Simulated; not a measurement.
# GdSi2Os2: parallel and opposed starts

Aim: find out whether GdSi2Os2 carries moments, and which collinear order costs least.

Calculated with an electronic-structure code; PBEsol with U = 7.8 eV on Gd f; plane-wave spin-polarised DFT, collinear, default PAW files, self-consistent single point.

In doubt: warnings of the run leave room for a lower electronic state (steps 3, 5), so energies may not be the lowest and differences between runs may mislead; couplings from runs with rigid moments are approximate, which bears on exchange couplings and what follows from them.

## Step 1: Starting point

It takes space group I4/mmm (No. 139, tetragonal). The conventional cell has a = 4.182 Å, b = 4.182 Å, c = 9.660 Å, α = 90.00°, β = 90.00°, γ = 90.00°. Gd has 8 Os at 3.19 Å and 10 Si at 3.22 to 3.56 Å nearest. Nearest to Si lie 4 Os at 2.39 Å and 1 Si at 2.53 Å and 5 Gd at 3.22 to 3.56 Å. Nearest to Os lie 4 Si at 2.39 Å and 4 Os at 2.96 Å and 4 Gd at 3.19 Å. Farther neighbours are not listed.

As a file:

```cif
data_structure
_symmetry_space_group_name_H-M 'I4/mmm'
_symmetry_Int_Tables_number 139
_cell_length_a 4.1817
_cell_length_b 4.1817
_cell_length_c 9.6601
_cell_angle_alpha 90.000
_cell_angle_beta 90.000
_cell_angle_gamma 90.000
_cell_volume 168.93
loop_
_atom_site_label
_atom_site_type_symbol
_atom_site_symmetry_multiplicity
_atom_site_Wyckoff_symbol
_atom_site_fract_x
_atom_site_fract_y
_atom_site_fract_z
_atom_site_occupancy
Gd1 Gd 2 a 0.00000 0.00000 0.00000 1
Si1 Si 4 e 0.50000 0.50000 0.13107 1
Os1 Os 4 d 0.00000 0.50000 0.25000 1
```

## Step 2: Start 1: ferro +

A self-consistent run from these starting moments shows which magnetic state they lead to.

All moments start parallel, the simplest order.

File input.yaml:

```yaml
crystal:
  lattice:
    - [-2.0908691846, 2.0908691846, 4.8300593166]
    - [2.0908691846, -2.0908691846, 4.8300593166]
    - [2.0908691846, 2.0908691846, -4.8300593166]
  atoms:
    - { symbol: Gd, position: [0.0, 0.0, 0.0], spin: 7.0 }
    - { symbol: Si, position: [0.63106548, 0.63106548, 0.0] }
    - { symbol: Si, position: [0.36893452, 0.36893452, 0.0] }
    - { symbol: Os, position: [0.75, 0.25, 0.5] }
    - { symbol: Os, position: [0.25, 0.75, 0.5] }
magnetization:
  spin_polarized: true
kpoints:
  mp_grid: { grid: [16, 16, 16] }
hamiltonian:
  xc: pbesol
  hubbard:
    sites: [{ species: Gd, l: f, u_eff: 7.8 }]
    projectors: ortho-atomic
scf:
  occupations: { method: fermi_dirac, width: 0.1 }
checkpoint:
  write: ground.run
  compress: false
  write_wavefunctions: false
  write_every: 100000
```

The run is started by

```sh
> dft run input.yaml --threads 4 --pin off --max-ram 8192MiB --backend cpu --events-out ev --progress --plain --runs-dir out
```

Numbers of over 12 decimals in the logs are rounded to 6 here.

What it wrote:

```text
Engine: dft, aarch64-unknown-linux-gnu
Pseudopotentials: kind: paw
Pseudopotential: Gd, paw, valence charge 18, recommended cutoff 420 eV (normal), Gd.paw
Pseudopotential: Si, paw, valence charge 4, recommended cutoff 420 eV (normal), Si.paw
Pseudopotential: Os, paw, valence charge 16, recommended cutoff 420 eV (normal), Os.paw
Functional definition: PBEsol
  exchange = pbesol_x
  correlation = pbesol_c
Crystal: 5 atoms, lattice volume = 84.463 Å³
Basis set: ecut = 420 eV, 1653 PW (Γ)
Bands: 39, of which v1, the nominal top of the filled ones, is band 29 counted from 1 (28 counted from 0)
Symmetry: 16 space group operations
Space group: I4/mmm (ITA 139), of the structure as read, at distance tolerance 4.4e-5 Å
Magnetic group: BNS 139.531 (UNI 1191), of the structure as read, at distance tolerance 4.4e-5 Å
k-points: 349 of 4096
Non-local potential: Gd, projectors of the file, l = 0: 3, l = 1: 2, l = 2: 2, l = 3: 3
Non-local potential: Si, projectors of the file, l = 0: 2, l = 1: 2, l = 2: 2
Non-local potential: Os, projectors of the file, l = 0: 3, l = 1: 2, l = 2: 2, l = 3: 1
PAW form: soft (Blöchl's): semilocal exchange-correlation on the pseudo side does not see the compensation charge
PAW frozen core: Gd, regenerated for the run's functional, and the local potential with it (the file was generated under x = pbe(κ = 0.804, μ = 0.219515), c = pbe(β = 0.066725))
PAW frozen core: Si, regenerated for the run's functional, and the local potential with it (the file was generated under x = pbe(κ = 0.804, μ = 0.219515), c = pbe(β = 0.066725))
PAW frozen core: Os, regenerated for the run's functional, and the local potential with it (the file was generated under x = pbe(κ = 0.804, μ = 0.219515), c = pbe(β = 0.066725))
PAW one-centre angular grid: Gd, 590 points (default); XC on 64 Gauss nodes
PAW one-centre angular grid: Si, 110 points (default); XC on 64 Gauss nodes
PAW one-centre angular grid: Os, 590 points (default); XC on 64 Gauss nodes
Initial density: superposition of atomic densities (chi_scale 0.1, normalization cell, long waves kept (reshape's long-wave potential 0.00 eV rms))
Starting moments: Σ|m| = 7 μB on 1 of 5 sites
Initial wavefunctions: pseudopotential atomic-orbital guess
Functional: x = pbesol(κ = 0.804, μ = 0.123457), c = pbesol(β = 0.046)
SCF iter   1: F=—  HF=-32976.210773 eV  |F-HF|=—  |Δ(HF+E_count)|=         —  Δρ=4.23e-2 (↑3.44e-2 ↓4.23e-2)  dr2=3.65e0  dr2_m=3.41e-1  M=7.128 μB ∫|m|=7.217 μB  β_m=0.30  ethr=3.10e-3  ⟨swp⟩=6.0  Hψ=103609  notcnv=0
Mixer restart at iter 1: flushing history
preconditioner: auto → Kerker (q_TF=auto, 2.563 Å⁻¹)  [metal: Δε(μ)=0.002 eV  Ē_g=9.986 eV  σ=0.100 eV  W_gap=0.00  n_scr=30 (ndim 8)  ℏωp=25.6 eV  f_vac=0.000  D(μ)=3.02/eV (n_scr^D=30)]
spin=Collinear: Kerker preconditioning applied to the charge; magnetization (m = ρ↑ − ρ↓) channel mixes plain (no charge-response kernel on spin).
SCF iter   2: F=—  HF=-32975.959079 eV  |F-HF|=—  |Δ(HF+E_count)|=   2.52e-1  Δρ=3.05e-2 (↑2.09e-2 ↓3.05e-2)  dr2=9.66e-1  dr2_m=2.26e-1  M=7.173 μB ∫|m|=7.257 μB  β_m=0.56  ethr=3.10e-3  ⟨swp⟩=2.8  Hψ=44972  notcnv=0  defer=18
SCF iter   3: F=—  HF=-32976.478859 eV  |F-HF|=—  |Δ(HF+E_count)|=   5.20e-1  Δρ=8.94e-3 (↑6.33e-3 ↓8.94e-3)  dr2=1.11e-1  dr2_m=2.17e-2  M=7.191 μB ∫|m|=7.304 μB  β_m=0.74  ethr=1.67e-3  ⟨swp⟩=2.6  Hψ=48310  notcnv=0  defer=22
SCF iter   4: F=—  HF=-32976.493771 eV  |F-HF|=—  |Δ(HF+E_count)|=   1.49e-2  Δρ=3.40e-3 (↑3.40e-3 ↓1.06e-3)  dr2=1.80e-2  dr2_m=1.72e-3  M=7.179 μB ∫|m|=7.310 μB  β_m=0.60  ethr=1.91e-4  ⟨swp⟩=2.6  Hψ=55254  notcnv=0  defer=397
SCF iter   5: F=—  HF=-32976.482376 eV  |F-HF|=—  |Δ(HF+E_count)|=   1.14e-2  Δρ=1.09e-3 (↑1.09e-3 ↓9.13e-4)  dr2=5.28e-3  dr2_m=4.08e-5  M=7.182 μB ∫|m|=7.315 μB  β_m=0.80  ethr=3.10e-5  ⟨swp⟩=2.5  Hψ=47964  notcnv=0  defer=484
SCF iter   6: F=—  HF=-32976.481455 eV  |F-HF|=—  |Δ(HF+E_count)|=   9.21e-4  Δρ=3.13e-4 (↑2.16e-4 ↓3.13e-4)  dr2=1.76e-4  dr2_m=2.93e-6  M=7.181 μB ∫|m|=7.320 μB  β_m=0.90  ethr=9.11e-6  ⟨swp⟩=2.0  Hψ=49762  notcnv=0  defer=480
SCF iter   7: F=—  HF=-32976.481475 eV  |F-HF|=—  |Δ(HF+E_count)|=   1.95e-5  Δρ=5.55e-5 (↑5.35e-5 ↓5.55e-5)  dr2=1.24e-5  dr2_m=5.41e-7  M=7.181 μB ∫|m|=7.320 μB  β_m=0.95  ethr=3.04e-7  ⟨swp⟩=2.4  Hψ=41595  notcnv=0  defer=466
SCF iter   8: F=—  HF=-32976.481482 eV  |F-HF|=—  |Δ(HF+E_count)|=   6.64e-6  Δρ=1.45e-5 (↑1.30e-5 ↓1.45e-5)  dr2=1.35e-6  dr2_m=1.82e-9  M=7.181 μB ∫|m|=7.320 μB  β_m=0.98  ethr=2.14e-8  ⟨swp⟩=2.1  Hψ=44105  notcnv=0  defer=464
SCF iter   9: F=—  HF=-32976.481482 eV  |F-HF|=—  |Δ(HF+E_count)|=   6.16e-8  Δρ=4.53e-6 (↑4.14e-6 ↓4.53e-6)  dr2=1.25e-7  dr2_m=1.13e-9  M=7.181 μB ∫|m|=7.320 μB  β_m=0.99  ethr=2.33e-9  ⟨swp⟩=2.0  Hψ=42760  notcnv=0  defer=464
SCF iter  10: F=-32976.481482 eV  HF=-32976.481482 eV  |F-HF|=7.42e-10  |Δ(HF+E_count)|=   2.39e-8  Δρ=9.57e-7 (↑9.57e-7 ↓9.28e-7)  dr2=3.36e-9  dr2_m=5.20e-11  M=7.181 μB ∫|m|=7.320 μB  ethr=1.72e-10  ⟨swp⟩=1.6  Hψ=68394  notcnv=0
SCF 1 converged in 10 iterations: F = -32976.481482 eV  dr2 = 3.36e-9
  greatest PAW one-centre occupation: 1.000 electrons in one spin orbital (limit 2), on the Os atom at site 4 (counted from 0), in its partial waves of l = 0
SCF converged after 10 iterations
Magnetization: 7.1808 μB (32.5904 up, 25.4096 down)
Absolute magnetization: 7.3204 μB (∫|ρ↑−ρ↓|, with the PAW one-centre terms)
Spin contamination: 0.0878 ħ² per cell (⟨S²⟩ above its minimum at these occupations)
Per-site moments (μB) at R_I (Å): [(7.099849, 1.317684), (-0.00590553, 0.984118), (-0.00590553, 0.984118), (-0.020764, 0.984118), (-0.020764, 0.984118)]
Free energy (F): -32976.481482 eV
Harris-Foulkes:  -32976.481482 eV  (|F-HF|=7.42e-10)
Internal energy: -32976.395058 eV  (E = F + TS)
E sigma→0 (E₀):  -32976.438270 eV
Entropy (-TS):   -0.086424 eV (-17.285 meV/atom)
Fermi energy:    16.371291 eV
--- Per-component energies (eV) ---
  E_band       = -304.847687
  E_kinetic    = 1623.425460
  E_local      = -4701.504348  (includes V_loc(G=0)·N_el)
  E_nonlocal   = 340.896927
  E_hartree    = 1957.332342
  E_xc         = -877.321905
  E_vxc        = -921.147743  (∫ρ·V_xc dr)
  E_hubbard    = 0.118487  (on-site DFT+U / exact-exchange correction)
  E_vhub       = -27.129214  (the Hubbard potential's part of the band-sum identity)
  E_paw        = -25103.573809  (= ΣΔE_a)
  E_vpaw       = -534.052144  (= ΣTr[D̂ρ^β])
  E_aug_tail   = -0.000149  (compensation charges beyond the density's cutoff)
  E_ewald      = -6216.988222
  E_core_change = 1.220158  (= ΣΔE_core)
  E_smearing   = -0.086424  (= −TS)
  E_closure    = 0.000000  (closes the sum)
  Σ components = -32976.481482   (vs F -32976.481482, Δ=0.00e0)
Occupation matrices written to <dir>
```

Run time: 40 s. Hardware: 4 threads of Arm Neoverse V2, shared host; peak memory 2 GiB.

In the SCF lines HF is the Harris–Foulkes energy and dr2 the Hartree energy of the density residual, in eV; the loop may stop once dr2 is under the threshold and the program's other checks hold. Hψ counts applications of the Hamiltonian.

Site moment by atom:

```tsv
atom	site moment (μB)
Gd1	7.10
Si2	-0.01
Si3	-0.01
Os4	-0.02
Os5	-0.02
```

The run ends ferromagnetic, with moments up to 7.10 μB.

## Step 3: Start 2: antiferro q=(0,0,1/2) +−

Wavevectors q are in fractions of the reciprocal vectors of the first cell as typed.

Opposed moments come next; the k mesh has the same density, so that energies compare.

The cell is doubled to 10 atoms to hold this order.

input.yaml, the sections that differ from step 2:

```yaml
crystal:
  lattice:
    - [-2.0908691846, 2.0908691846, 4.8300593166]
    - [2.0908691846, -2.0908691846, 4.8300593166]
    - [4.1817383692, 4.1817383692, -9.6601186332]
  atoms:
    - { symbol: Gd, position: [0.0, 0.0, 0.0], spin: 7.0 }
    - { symbol: Gd, position: [0.0, 0.0, 0.5], spin: -7.0 }
    - { symbol: Si, position: [0.63106548, 0.63106548, 0.0] }
    - { symbol: Si, position: [0.63106548, 0.63106548, 0.5] }
    - { symbol: Si, position: [0.36893452, 0.36893452, 0.0] }
    - { symbol: Si, position: [0.36893452, 0.36893452, 0.5] }
    - { symbol: Os, position: [0.75, 0.25, 0.25] }
    - { symbol: Os, position: [0.75, 0.25, 0.75] }
    - { symbol: Os, position: [0.25, 0.75, 0.25] }
    - { symbol: Os, position: [0.25, 0.75, 0.75] }
kpoints:
  mp_grid: { grid: [16, 16, 8] }
# magnetization, hamiltonian, scf, checkpoint: as in step 2
```

What it wrote:

```text
[...]
Crystal: 10 atoms, lattice volume = 168.926 Å³
Basis set: ecut = 420 eV, 3295 PW (Γ)
Bands: 78, of which v1, the nominal top of the filled ones, is band 58 counted from 1 (57 counted from 0)
Symmetry: 8 space group operations
[...]
k-points: 333 of 2048
[...]
Starting moments: Σ|m| = 14 μB on 2 of 10 sites
Starting magnetic order: antiferromagnet; a translation exchanges its spin sublattices: spin-degenerate at every k-point
[...]
SCF iter   1: F=—  HF=-65952.413439 eV  |F-HF|=—  |Δ(HF+E_count)|=         —  Δρ=3.87e-2 (↑3.87e-2 ↓3.87e-2)  dr2=7.36e0  dr2_m=6.88e-1  M=0.000 μB ∫|m|=14.397 μB  β_m=0.30  ethr=3.10e-3  ⟨swp⟩=5.6  Hψ=99148  notcnv=0  defer=440
[...]
SCF iter  10: F=-65952.955609 eV  HF=-65952.955609 eV  |F-HF|=2.71e-9  |Δ(HF+E_count)|=   5.60e-8  Δρ=9.75e-7 (↑9.75e-7 ↓9.75e-7)  dr2=7.93e-9  dr2_m=1.52e-10  M=0.000 μB ∫|m|=14.493 μB  ethr=8.62e-11  ⟨swp⟩=2.1  Hψ=68932  notcnv=0
SCF 1 converged in 10 iterations: F = -65952.955609 eV  dr2 = 7.93e-9
[...]
WARN: an SCF from ferromagnetic starting moments (-7.00, -7.00, 0.00, 0.00, 0.00, 0.00, 0.00, 0.00, 0.00, 0.00 Bohr magnetons, atom by atom) was not made, by what the run has read of turns of its moments that order reads lower: the deck asks for what bars it, or types moments that do (magnetization.spin_polarized, in the input reference, names some of the keys), or the run goes by scf.lower_state_search: light, the default, which as a rule tries one only behind a close that has lost an order of both signs, or on which an open d or half-filled 4f shell of a PAW file has lost a moment that was set nearer to Hund's than to what is left; [rest of the remark cut]
SCF converged after 10 iterations
Magnetization: 0.0000 μB (58.0000 up, 58.0000 down)
Absolute magnetization: 14.4962 μB (∫|ρ↑−ρ↓|, with the PAW one-centre terms)
[...]
Per-site moments (μB) at R_I (Å): [(7.086261, 1.317684), (-7.086261, 1.317684), (-0.000703846, 0.984118), (0.000703846, 0.984118), (-0.000703846, 0.984118), (0.000703846, 0.984118), (1.6639596965852227e-16, 0.984118), (-3.45203566032721e-16, 0.984118), (-2.0589688131513863e-16, 0.984118), (-1.1894446926928712e-17, 0.984118)]
Free energy (F): -65952.955609 eV
[...]
Internal energy: -65952.779962 eV  (E = F + TS)
E sigma→0 (E₀):  -65952.867785 eV
Entropy (-TS):   -0.175647 eV (-17.565 meV/atom)
Fermi energy:    16.363220 eV
[...]
Occupation matrices written to <dir>
```

It took 1.8 min on 4 threads; peak memory 6 GiB; 6.9 min of CPU time.

Site moment by atom:

```tsv
atom	site moment (μB)
Gd1	7.09
Gd2	-7.09
Si3	0.00
Si4	0.00
Si5	0.00
Si6	0.00
Os7	0.00
Os8	0.00
Os9	0.00
Os10	0.00
```

The run ends antiferromagnetic, with moments up to 7.09 μB, 0.735 meV an atom above the first run in free energy.

## Step 4: Start 3: antiferro q=(0,1/2,0) +−

This order needs a doubled cell of 10 atoms.

This run holds the same structure in another cell (b 5.663 → 11.327 Å, c 11.327 → 5.663 Å).

input.yaml, the sections that differ from step 3:

```yaml
crystal:
  lattice:
    - [-2.0908691846, 2.0908691846, 4.8300593166]
    - [4.1817383692, -4.1817383692, 9.6601186332]
    - [2.0908691846, 2.0908691846, -4.8300593166]
  atoms:
    - { symbol: Gd, position: [0.0, 0.0, 0.0], spin: 7.0 }
    - { symbol: Gd, position: [0.0, 0.5, 0.0], spin: -7.0 }
    - { symbol: Si, position: [0.63106548, 0.31553274, 0.0] }
    - { symbol: Si, position: [0.63106548, 0.81553274, 0.0] }
    - { symbol: Si, position: [0.36893452, 0.18446726, 0.0] }
    - { symbol: Si, position: [0.36893452, 0.68446726, 0.0] }
    - { symbol: Os, position: [0.75, 0.125, 0.5] }
    - { symbol: Os, position: [0.75, 0.625, 0.5] }
    - { symbol: Os, position: [0.25, 0.375, 0.5] }
    - { symbol: Os, position: [0.25, 0.875, 0.5] }
kpoints:
  mp_grid: { grid: [16, 8, 16] }
# magnetization, hamiltonian, scf, checkpoint: as in step 3
```

What it wrote:

```text
Engine: dft, aarch64-unknown-linux-gnu
Pseudopotentials: kind: paw
Pseudopotential: Gd, paw, valence charge 18, recommended cutoff 420 eV (normal), Gd.paw
Pseudopotential: Si, paw, valence charge 4, recommended cutoff 420 eV (normal), Si.paw
Pseudopotential: Os, paw, valence charge 16, recommended cutoff 420 eV (normal), Os.paw
Functional definition: PBEsol
  exchange = pbesol_x
  correlation = pbesol_c
Error: memory limit exceeded: the `scf loop` phase needs 9.00 GiB against the run's memory maximum of 8.00 GiB; largest carriers: wavefunctions 4.25 GiB, hubbard atomic tables 2.45 GiB, open shells' solve in a pass 0.64 GiB, open shells' way back 0.62 GiB, unmodelled-tail allowance 0.36 GiB; wavefunction blocks cannot be spilled: the DFT+U terms tabulate every k-point at once
with nothing else changed it takes a maximum of at least 9.00 GiB, with nothing to spare, and 9.90 GiB leaves up to a tenth: --max-ram 9.90GiB where that set the maximum, else more of the term that did, and with no share typed, where 9.90 GiB is over 0.88 of the host's memory or its container's limit, a share of 0.88 or more that holds the maximum too (--max-ram-frac F), where one does; The budget is ten elevenths of [...]
```

Wall time 7.8 s (4 threads); peak memory 2.9 GiB.

The program refused the input before any cycle.

The program's message: “Error: memory limit exceeded: the `scf loop` phase needs 9.00 GiB against the run's memory maximum of 8.00 GiB; largest carriers: wavefunctions 4.25 GiB, hubbard atomic tables 2.45 GiB, open shells' s …”

The program's reason: memory limit exceeded: the `scf loop` phase needs 9.00 GiB against the run's memory maximum of 8.00 GiB.

## Step 5: Start 4: antiferro q=(1/2,1/2,1/2) +−

A self-consistent run from these starting moments shows which magnetic state they lead to.

This order needs a doubled cell of 10 atoms.

This run holds the same structure in another cell (a 5.663 → 11.327 Å, b 5.663 → 9.660 Å, c 11.327 → 4.182 Å, α 136.7 → 90.0°, β 136.7 → 68.3°, γ 62.9 → 31.5°).

input.yaml, the sections that differ from step 4:

```yaml
crystal:
  lattice:
    - [-4.1817383692, 4.1817383692, 9.6601186332]
    - [0.0, 0.0, 9.6601186332]
    - [0.0, 4.1817383692, 0.0]
  atoms:
    - { symbol: Gd, position: [0.0, 0.0, 0.0], spin: 7.0 }
    - { symbol: Gd, position: [0.5, 0.0, 0.0], spin: -7.0 }
    - { symbol: Si, position: [0.0, 0.63106548, 0.0] }
    - { symbol: Si, position: [0.5, 0.63106548, 0.0] }
    - { symbol: Si, position: [0.0, 0.36893452, 0.0] }
    - { symbol: Si, position: [0.5, 0.36893452, 0.0] }
    - { symbol: Os, position: [0.0, 0.25, 0.5] }
    - { symbol: Os, position: [0.5, 0.25, 0.5] }
    - { symbol: Os, position: [0.5, 0.75, 0.5] }
    - { symbol: Os, position: [0.0, 0.75, 0.5] }
kpoints:
  mp_grid: { grid: [8, 16, 16] }
# magnetization, hamiltonian, scf, checkpoint: as in step 4
```

What it wrote:

```text
[...]
Free energy (F): -65952.948681 eV
[...]
Internal energy: -65952.773024 eV  (E = F + TS)
E sigma→0 (E₀):  -65952.860853 eV
Entropy (-TS):   -0.175657 eV (-17.566 meV/atom)
Fermi energy:    16.363677 eV
[...]
Occupation matrices written to <dir>
[key lines of the parts left out:]
SCF converged after 10 iterations
Magnetization: 0.0000 μB (58.0000 up, 58.0000 down)
```

Elapsed: 79 s, on 4 threads; peak memory 4 GiB; 5.1 min of CPU time.

The run ends antiferromagnetic, with moments up to 7.07 μB, 1.43 meV an atom above the first run in free energy.

## Step 6: Energies of the orders

Lowest of the starts tried; no proof of the ground state. Ranking, by row:

```tsv
typed order	final state	order kept	energy over the lowest (meV an atom)	energy (meV a magnetic atom)	largest moment (μB)	net moment (μB a cell)	atoms
ferro +	ferromagnetic	yes	0	0	7.1	7.181	5
antiferro q=(0,0,1/2) +-	antiferromagnetic	yes	0.735	3.677	7.086	0	10
antiferro q=(1/2,1/2,1/2) +-	antiferromagnetic	yes	1.428	7.141	7.074	0	10
```

## Step 7: Against a Heisenberg model

Couplings from a run on the lowest state (rigid moments), the nearest shells, then any above a tenth of the largest J:

```tsv
pair	distance (Å)	mean J (meV)	range within the shell (meV)
Gd–Gd	4.18	0.0197	0
Gd–Gd	5.66	0.427	0
Gd–Gd	5.91	-0.0530	0
Gd–Gd	8.19	0.0238	0
Gd–Gd	8.36	0.00108	0
Gd–Gd	9.35	-0.00726	0
Gd–Gd	9.66	0.0739	0
Gd–Gd	10.10	-0.0114	0
```

With E = −Σ J e·e over ordered pairs, summed pair by pair out to 11.70 Å, the orders cost (meV a magnetic atom):

```tsv
typed order	self-consistent	from the couplings
ferro +	0.0	0.0
antiferro q=(0,0,1/2) +-	3.7	3.6
antiferro q=(1/2,1/2,1/2) +-	7.1	7.1
```

## Step 8: Summary of results

```yaml
lowest_state_found: ferromagnetic (typed ferro +)
largest_site_moment_in_that_state: 7.10 μB
net_moment_a_cell_in_that_state: 7.18 μB
next_state: antiferromagnetic, 3.68 meV a magnetic atom higher
```

What this shows: Of the runs that finished, the ferromagnetic state from the start «ferro +» lies lowest, with moments up to 7.10 μB, 3.7 meV a magnetic atom below the next, an antiferromagnetic state. The moments on Gd change by no more than 1 % between the orders, so they keep their size. A coupling run on the lowest state with moments reads a negative rotation (-0.42 meV a cell at q = (0.06, -0.06, 0.12) of its cell, a point of a coarse mesh), so another order, collinear or not, may lie lower; for orders in the ranking the self-consistent energies outweigh this reading. The couplings rank the orders as the self-consistent runs do; the largest miss is 0.0728 meV, on an order at 3.68 meV. Not in the ranking, since the run did not finish: «antiferro q=(0,1/2,0) +−». These are free energies at a smearing of 0.1 eV; extrapolated to zero width the step to the next state is 4.38 meV a magnetic atom.

Caveats: Only free energies at a smearing of 0.1 eV are compared; with states at the Fermi level the differences shift at zero width. Only 3 distinct collinear end states were compared; further patterns, canted and longer-period orders are not in the ranking. The cell is a computed entry of a database, at its computed volume; whether it is the phase that this substance takes at low temperature was not checked, so the results belong to this structure alone. The 4f shell is half filled, so it carries no orbital moment to first order.

[Logs and program files are shortened in this print: banners, set-up blocks, solver, clock and traceback lines can be left out without a mark of their own.]

[Logs are printed without paths, hosts, clocks, repeated set-up lines and the standing remarks that a program may print on its own settings, such as how far it seeks lower states.]

[Hosts, paths, dates, database ids (printed as entryN), source tags and the programs' standing remarks are cut or masked in the printed files.]

[Where a cell is said to come from a database of computed structures, the database is the Materials Project.]
